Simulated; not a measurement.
# C (Fd-3m):As_C, thermodynamic levels from a 128-atom cell

Charge states of As_C in C (Fd-3m), set against the band edges. Model: a cell of 128 host atoms with 1 C taken out and 1 As put in.

Main program and level: unnamed code; place-levels on PBEsol runs: charge-transition levels and formation energies with image-charge correction and potential alignment at the atomic sites; PAW set soft_1.

Experimental background.

“Fermi level pinning by defects can explain the large reported carbon 1s binding energy variations in diamond” (2019, arxiv:1902.02958) quotes from earlier work for C, diamond (bulk crystal): band gap (band gap, experimental literature value) 5.5 eV [literature value quoted in passing in the introduction; temperature not stated].

### Step 1. The structure

The cell holds 128 atoms: 127 C and 1 As. Its edges and angles: a = 10.052 Å, b = 10.052 Å, c = 10.052 Å, α = 60.0°, β = 60.0°, γ = 60.0°. It derives from C (space group Fd-3m). Nearest the centre at fractional (0.500, 0.500, 0.500): As85 at 0.00 Å, C86 at 1.54 Å, C54 at 1.54 Å, C78 at 1.54 Å, C84 at 1.54 Å, C53 at 2.51 Å, C55 at 2.51 Å, C83 at 2.51 Å.

The host's dielectric constants go in as inputs: 5.87 for the electrons alone, 5.87 with the ions, from a response run on this crystal (DFPT, PBEsol) at that run's own cell.

The cell's shortest repeat is 10.1 Å.

### Step 2. What was run first

Levels follow from differences of total energies between charge states, each relaxed by itself.

Random displacements of about 0.05 Å break the site symmetry at the start, so that the relaxation can reach a distorted minimum if there is one. Forces are taken at one point at (¼, ¼, ¼). The cell holds 1 electron more than the neutral one, with a uniform background that keeps it neutral on the whole.

The sampling was tested on the host first: at the k-points planned (1x1x1 shifted 0.25 0.25 0.25) its energy lies 0.034 eV an atom from the dense-mesh value, so the final energies take a denser sampling.

One of the inputs; charge, spin and start change from state to state.

qm1.relax/input.yaml

```yaml
crystal:
  lattice:
    - [0.0, 7.10752372, 7.10752372]
    - [7.10752372, 0.0, 7.10752372]
    - [7.10752372, 7.10752372, 0.0]
  atoms:
    - { symbol: C, position: [0.0, 0.0, 0.0] }
    - { symbol: C, position: [0.0625, 0.0625, 0.0625] }
[... 50 atom lines left out ...]
    - { symbol: C, position: [0.25, 0.5, 0.5] }
    - { symbol: C, position: [0.3125, 0.5625, 0.5625] }
    - { symbol: C, position: [0.25, 0.5, 0.75] }
    - { symbol: C, position: [0.3125, 0.5625, 0.8125] }
[... 4 atom lines left out ...]
    - { symbol: C, position: [0.25, 0.75, 0.5] }
[... 15 atom lines left out ...]
    - { symbol: C, position: [0.5, 0.25, 0.5] }
    - { symbol: C, position: [0.5625, 0.3125, 0.5625] }
    - { symbol: C, position: [0.5, 0.25, 0.75] }
    - { symbol: C, position: [0.5625, 0.3125, 0.8125] }
[... 2 atom lines left out ...]
    - { symbol: C, position: [0.5, 0.5, 0.25] }
    - { symbol: C, position: [0.5625, 0.5625, 0.3125] }
    - { symbol: As, position: [0.5, 0.5, 0.5] }
    - { symbol: C, position: [0.5625, 0.5625, 0.5625] }
    - { symbol: C, position: [0.5, 0.5, 0.75] }
[... 3 atom lines left out ...]
    - { symbol: C, position: [0.5, 0.75, 0.25] }
    - { symbol: C, position: [0.5625, 0.8125, 0.3125] }
    - { symbol: C, position: [0.5, 0.75, 0.5] }
[... 15 atom lines left out ...]
    - { symbol: C, position: [0.75, 0.25, 0.5] }
[... 5 atom lines left out ...]
    - { symbol: C, position: [0.75, 0.5, 0.25] }
[... 1 atom line left out ...]
    - { symbol: C, position: [0.75, 0.5, 0.5] }
[... 10 atom lines left out ...]
    - { symbol: C, position: [0.8125, 0.8125, 0.8125] }
  host:
    repeats: [4, 4, 4]
    atoms:
      - { symbol: C, position: [0.0, 0.0, 0.0] }
      - { symbol: C, position: [0.25, 0.25, 0.25] }
total_charge: -1
basis:
  ecutwfc: 420
  xc_grid: 2
hamiltonian:
  xc: pbesol
  pseudopotentials: { kind: paw, paw: { folder: soft_1 }, xc_functional: pbe }
kpoints:
  mp_grid: { grid: [1, 1, 1], shift: [0.25, 0.25, 0.25] }
scf:
  occupations: { method: fixed }
  max_iter: 80
output:
  forces: true
  charged_corrections:
    epsilon: 5.87
    static_epsilon: 5.87
    defect_position: [0.5, 0.5, 0.5]
relax:
  f_tol: 0.02
  max_steps: 80
  random_displacement: { amplitude: 0.05, seed: 2109 }
checkpoint:
  write: "../qm1.relax.run"
  compress: false
  write_wavefunctions: true
  write_every: 100000
```

The run is started by

```
$ dft run input.yaml --threads 4 --pin off --max-ram 7536MiB --backend cpu --events-out ev --progress --plain --runs-dir out
```

The relaxed structure is kept and the sampling changed to a 2×2×2 shifted mesh.

The run of this state that the levels use, under PBEsol:

qm1.point/input.yaml

```yaml
crystal:
  checkpoint: "../qm1.relax.run"
  host: checkpoint
total_charge: -1
basis:
  ecutwfc: 420
  xc_grid: 2
hamiltonian:
  xc: pbesol
  pseudopotentials: { kind: paw, paw: { folder: soft_1 }, xc_functional: pbe }
kpoints:
  mp_grid: { grid: [2, 2, 2], shift: [0.5, 0.5, 0.5] }
scf:
  occupations: { method: fermi_dirac, width: 0.01 }
  max_iter: 80
output:
  forces: true
  eigenvalues: true
  charged_corrections:
    epsilon: 5.87
    static_epsilon: 5.87
    defect_position: [0.5, 0.5, 0.5]
  eigenstates: { localisation: true }
  populations: true
  band_densities: [{ bands: [v1, v1] }, { bands: [c1, c1] }]
  write_density: true
  write_potential: true
  volumetric_format: npy
  elf: true
checkpoint:
  read: "../qm1.relax.run"
  write: "../qm1.point.run"
  compress: false
  write_wavefunctions: false
  write_every: 100000
```

Relaxations under PBEsol at one point at (¼, ¼, ¼); times on 4 threads of Arm Neoverse V1, shared host:

```
charge  moment (μB)  occupations    outcome  steps  largest displacement against the far atoms (Å)     time
    −1            0        fixed  converged     11                                            0.28  2.5 min
     0            1        fixed  converged     17                                            0.25  8.5 min
    +1            0        fixed  converged      7                                            0.23  1.7 min
    −1            2        fixed  converged     14                                            0.25  6.8 min
```

Single points under PBEsol at a 2×2×2 shifted mesh; times on 4 threads of Arm Neoverse V1, shared host:

```csv
charge,moment (μB),occupations,outcome,time
−1,0,fermi-dirac,converged,1.7 min
0,1,fermi-dirac,converged,4.5 min
+1,0,fermi-dirac,converged,62 s
−1,2,fermi-dirac,converged,3.2 min
```

Distances (Å) from As85 to the nearest atoms after relaxation with PBEsol:

```csv
charge,moment (μB),1.,2.,3.,4.,5.,6.
−1,0,C 1.78,C 1.78,C 1.78,C 1.82,C 2.45,C 2.45
−1,2,C 1.76,C 1.76,C 1.78,C 1.79,C 2.52,C 2.52
0,1,C 1.76,C 1.76,C 1.76,C 1.79,C 2.51,C 2.51
+1,0,C 1.76,C 1.76,C 1.76,C 1.76,C 2.57,C 2.57
```

### Step 3. Placing the levels, PBEsol

A charged cell interacts with its images and the background, and its potential has another zero than the host's. place-levels removes the first by a point-charge model, screened by the static dielectric constant since the ions have relaxed around the charge, and the second by comparing potentials at atoms far from the defect.

The host is a run of the defect-free crystal in the same cutoffs, grids and k-points, so that basis and sampling errors cancel in part in the differences. The host is run in a cell of 2 atoms on a matching mesh. Its band edges are searched through the zone by a band path, so the gap is smaller than, or equal to, that on the mesh. Chemical potentials are energies per atom of C (diamond) and As (grey arsenic (A7)), run with the same functional and cutoff. Carbon is taken as diamond, which semilocal functionals can put about 0.1 eV an atom over graphite.

levels.point.yaml

```yaml
host:
  run: host.point.run
states: [qm1.point.run, q0_M1.point.run, qp1.point.run, qm1_M2.point.run]
geometry_from:
  qm1.point.run: qm1.relax.run
  q0_M1.point.run: q0_M1.relax.run
  qp1.point.run: qp1.relax.run
  qm1_M2.point.run: qm1_M2.relax.run
  host.point.run: host.relax.run
chemical_potentials:
  C:
    energy: -246.668769
    dataset: "<sha256 of the dataset>"
  As:
    energy: -4813.029612
    dataset: "<sha256 of the dataset>"
epsilon: 5.87
static_epsilon: 5.87
vertical:
  - { from: qm1.point.run, to: qm1.point_neutral.run }
  - { from: qp1.point.run, to: qp1.point_neutral.run }
  - { from: qm1_M2.point.run, to: qm1_M2.point_neutral.run }
```

The run is started by

```
$ dft place-levels levels.point.yaml -- --threads 4 --pin off --max-ram 7536MiB
```

Numbers of over 12 decimals in the logs are rounded to 6 here.

The log of the run:

```text
[... repeated set-up lines and file paths are left out, and long positions are rounded to six places ...]
(+1/0) 3.821 eV above the valence edge, 0.199 eV under the conduction edge
(0/-1) 4.046 eV above the valence edge (+4.481 eV without the band-filling correction), in the conduction band
formation energy of charge +1: +6.510 eV with the Fermi level at the valence edge
formation energy of charge 0: +10.331 eV with the Fermi level at the valence edge
formation energy of charge -1: +14.377 eV with the Fermi level at the valence edge
vertical -1 to 0: no energy, since no alignment is typed
  the change from vertical[0].from (qm1.point.run) to vertical[0].to (qm1.point_neutral.run): by its potential at epsilon 5.87 it stands at 0.508 0.508 0.509, with an rms radius of about 4.2 Å (2.4 2.4 2.4 Å across the planes of the cell's vectors); [...]
vertical +1 to 0: no energy, since no alignment is typed
  the change from vertical[1].from (qp1.point.run) to vertical[1].to (qp1.point_neutral.run): by its potential at epsilon 5.87 it stands at 0.527 0.527 0.528, with an rms radius of about 4.3 Å (2.5 2.5 2.5 Å across the planes of the cell's vectors); [...]
vertical -1 to 0: no energy, since no alignment is typed
  the change from vertical[2].from (qm1_M2.point.run) to vertical[2].to (qm1_M2.point_neutral.run): by its potential at epsilon 5.87 it stands at 0.484 0.485 0.567, with an rms radius of about 5.2 Å (3.0 3.0 2.9 Å across the planes of the cell's vectors); [...]
  edges by pbesol, gap 4.020 eV; the host is sampled to repeats of 20.10 Å
  the defect's cells are sampled to repeats of 20.10 Å, like sampling
  charge +1: -36146.9863 eV with its correction of +0.635 eV, at epsilon 5.87, aligned at sites: +0.2397 eV, mean over 41 atomic sites at or beyond 5.03 Å from the defect at [0.5000, 0.5000, 0.5000], with +0.000000 for the charge's moments and without [...]
  charge 0: +0.000 eV for its dipole among its images, +0.000 omitted
  charge -1: -36111.6173 eV with its correction of -0.066 eV, at epsilon 5.87, aligned at sites: +0.4620 eV, mean over 41 atomic sites at or beyond 5.03 Å from the defect at [0.5000, 0.5000, 0.5000], with +0.000000 for the charge's moments and without [...]
  charge -1: states[0] (qm1.point.run) stands 0.040 eV higher, with a moment of 0.00 μB against 2.00
  of states[2] (qp1.point.run): how wide its charge is, is not read beside other atoms or cores, and a band state would take no correction. [...]
  of states[3] (qm1_M2.point.run): it parts from the run at its places by a charge that spreads by about 3 Å along one vector (1.4 Å or more is wide), by its potential at epsilon 5.87, taken for that of held ions (one typed too small widens it), where the [...]
  of states[0] (qm1.point.run): it parts from the run at its places by a charge that spreads by about 2.4 Å along one vector (1.4 Å or more is wide), by its potential at epsilon 5.87, taken for that of held ions (one typed too small widens it), where the cell [...]
  of vertical[0].from (qm1.point.run): it parts from the run at its places by a charge that spreads by about 2.4 Å along one vector (1.4 Å or more is wide), by its potential at epsilon 5.87, taken for that of held ions (one typed too small widens it), where [...]
  of vertical[1].from (qp1.point.run): it parts from the run at its places by a charge that spreads by about 2.5 Å along one vector (1.4 Å or more is wide), by its potential at epsilon 5.87, taken for that of held ions (one typed too small widens it), where [...]
  vertical[1].to (qp1.point_neutral.run): levels filled in part (TS 0.005 eV): its energy is of no whole electron's
  of vertical[1].to (qp1.point_neutral.run): its moments are held at its close (magnetization.spin_locking), by a field of 0.060 eV a Bohr magneton, and its energy and levels are of the state that this holds: a run that lets them go can end lower
  of vertical[2].from (qm1_M2.point.run): its moments are held at its close (magnetization.spin_locking), by a field of 0.073 eV a Bohr magneton, and its energy and levels are of the state that this holds: a run that lets them go can end lower; [...]
  of vertical[2].to (qm1_M2.point_neutral.run): its moments are held at its close (magnetization.spin_locking), by a field of 0.020 eV a Bohr magneton, and its energy and levels are of the state that this holds: a run that lets them go can end lower
```

The job ended after 0.73 s (4 threads of Arm Neoverse V1, shared host).

Levels between the charges placed, in eV above the valence top:

```csv
,gap (eV),(+1/0),(0/−1)
PBEsol,4.02,3.82,4.05
```

Corrections by state:

| charge | moment (μB) | image terms and alignment (eV) | band filling (eV) | ε used | over the lowest of its charge, as the program ranks them, band filling apart (eV) |
| --- | --- | --- | --- | --- | --- |
| +1 | 0.0 | 0.635 | - | 5.87 | 0.000 |
| 0 | 1.0 | 0.000 | - | - | 0.000 |
| −1 | 2.0 | -0.066 | -0.435 | 5.87 | 0.000 |
| −1 | 0.0 | -0.029 | - | 5.87 | 0.040 |

The charged structures listed were also run neutral, and place-levels reads from each pair, by the potential or the spins, how wide the charge is by which they differ; that can be the carrier of either run.

| charge | rms radius (Å) | spread where it is widest against the cell (Å) | wide from (Å) | reading |
| --- | --- | --- | --- | --- |
| +1 | 4.3 | 2.48 | 1.42 | wide |
| −1 | 5.2 | 3.03 | 1.42 | wide |

The neutral runs of these pairs need not share the spin of the lowest neutral state, and very wide values only mean spread over the cell.

From the program's caveats on the states, each cut to its opening words:

- charge +1: how wide its charge is, is not read beside other atoms or cores, and a band state would take no correction
- charge −1 (2 μB): it parts from the run at its places by a charge that spreads by about 3 Å along one vector (1.4 Å or more is wide), by its potential at epsilon 5.87, taken for [...]
- charge −1 (2 μB): a band-filling correction moves a carrier to the host's band edge, which changes its energy by -0.435 eV
- charge −1 (2 μB): its moments are held at its close (magnetization.spin_locking), by a field of 0.073 eV a Bohr magneton, and its energy and levels are of the state that this [...]
- charge −1: it parts from the run at its places by a charge that spreads by about 2.4 Å along one vector (1.4 Å or more is wide), by its potential at epsilon 5.87, taken [...]

Chemical potentials of the elements' reference phases, run alike. Formation energies (elemental references), with the Fermi level at the valence top and at the conduction bottom (gap 4.02 eV):

```csv
charge,at valence top (eV),at conduction bottom (eV),correction included (eV)
+1,6.51,10.53,0.64
0,10.33,10.33,0.00
−1,14.38,10.36,-0.50
```

Fermi level (eV), lowest formation energy (eV) and a bar from the least value:
```
     0.00       6.51 
     0.37       6.88 ###
     0.73       7.24 ######
     1.10       7.61 #########
     1.46       7.97 ###########
     1.83       8.34 ##############
     2.19       8.70 #################
     2.56       9.07 ####################
     2.92       9.43 #######################
     3.29       9.80 ##########################
     3.65      10.17 #############################
     4.02      10.33 ##############################
```

### Step 4. Effect of the sampling

The relaxations' own energies give the levels at their sampling, for comparison.

levels.relax_mesh.yaml

```yaml
host:
  run: host.relax.run
states: [qm1.relax.run, q0_M1.relax.run, qp1.relax.run, qm1_M2.relax.run]
chemical_potentials:
  C:
    energy: -246.668769
    dataset: "<sha256 of the dataset>"
  As:
    energy: -4813.029612
    dataset: "<sha256 of the dataset>"
```

The run is started by

```
$ dft place-levels levels.relax_mesh.yaml -- --threads 4 --pin off --max-ram 7536MiB
```

The log of the run:

```text
(+1/0) 3.832 eV above the valence edge, 0.179 eV under the conduction edge
[...]
formation energy of charge +1: +6.615 eV with the Fermi level at the valence edge
formation energy of charge 0: +10.447 eV with the Fermi level at the valence edge
formation energy of charge -1: +14.562 eV with the Fermi level at the valence edge
  edges by pbesol, gap 4.011 eV; the host is sampled to repeats of 10.05 Å
[... the lines on each state left out ...]
```

Run time: 0.23 s. Hardware: 4 threads.

Levels between neighbouring charges, in eV above the valence top:

```
                        gap (eV)  (+1/0)  (0/−1)
one point at (¼, ¼, ¼)      4.01    3.83    4.12
  a 2×2×2 shifted mesh      4.02    3.82    4.05
```

Going from one point at (¼, ¼, ¼) to a 2×2×2 shifted mesh moves the levels that carry no band-filling term by up to 0.01 eV and formation energies against the elements by up to 0.19 eV; band-filling terms, which differ between samplings, are in these energies.

### Step 5. Outcome

| Property | Result |
| --- | --- |
| gap of the host | 4.02 eV (PBEsol) |
| level (plus 1/0) | 3.82 eV above the valence top |
| level (0/minus 1) | 4.05 eV above the valence top, past the conduction bottom (4.48 eV above the valence top without the band-filling term) |
| lowest of the charges placed, just above the valence top (0.02 eV) | +1 |
| lowest of the charges placed, just below the conduction bottom (0.02 eV) | 0 |
| lowest formation energy at mid-gap of the charges run, elemental references | 8.52 eV |
| standing of these levels | doubtful, see below |

What this shows: Of the charges placed (−1, 0 and +1), the lowest changes at 3.82 eV (+1/0) above the valence top, in a gap of 4.02 eV. A neutral run at a charged structure lies 0.04 eV below the neutral state placed. Unless it holds a band carrier, charge 0 isn't at its lowest here, and with that energy the steps would read (+1/0) 3.78 eV and (0/−1) 4.09 eV, which can change which charges are lowest. (+1/0) lies nearer to a band edge than the share of the finite-size correction in it (0.64 eV), and that correction holds for a localised charge alone. Charges above +1 were not placed, so these runs say nothing of levels that involve them. States placed: +1 at 0 μB; 0 at 1 μB; −1 at 2 μB and 0 μB. Other spin states or structures, where not listed, weren't placed. The program finds carriers beyond a band edge of the host and adds a band-filling term at charge −1 (-0.43 eV); steps to such a charge show no bound level, and a defect level inside a band would be read the same way. As is taken at its element; compounds, which aren't counted here, bound the chemical potentials and would shift these formation energies. Going from one point at (¼, ¼, ¼) to a 2×2×2 shifted mesh moves the levels that carry no band-filling term by up to 0.01 eV and formation energies against the elements by up to 0.19 eV; band-filling terms, which differ between samplings, are in these energies. Keep in mind: PBEsol makes the gap too small and tends to spread out bound carriers; force components of up to 0.94 eV/Å remain in a run at the final settings.

Computed beside measured:

| quantity | measured | PBEsol |
| --- | --- | --- |
| band gap (least gap of the host) (eV) | 5.5 | 4.02 (-1.48 eV) |

Measured values from arxiv:1902.02958 (2019).

How well it matches: The band gap is off by -1.48 eV: a clear miss. Local and semilocal functionals usually give gaps below the measured ones. Zero-point and thermal motion shift the measured gap.

[Logs are printed without paths, hosts, clocks, repeated set-up lines and the standing remarks that a program may print on its own settings, such as how far it seeks lower states.]

[Hosts, paths, dates, database ids (printed as entryN), source tags and the programs' standing remarks are cut or masked in the printed files.]

[Where a table of states has a column of steps, it counts the stored structures, which are thinned; the runs took as many ionic steps or more.]

[A defect's name tells the site on which it was built; relaxed atoms can leave that site.]

[For some hosts the program warned that the k-mesh of the response run may be too coarse for force constants and the static dielectric constant; such warnings are not shown here.]
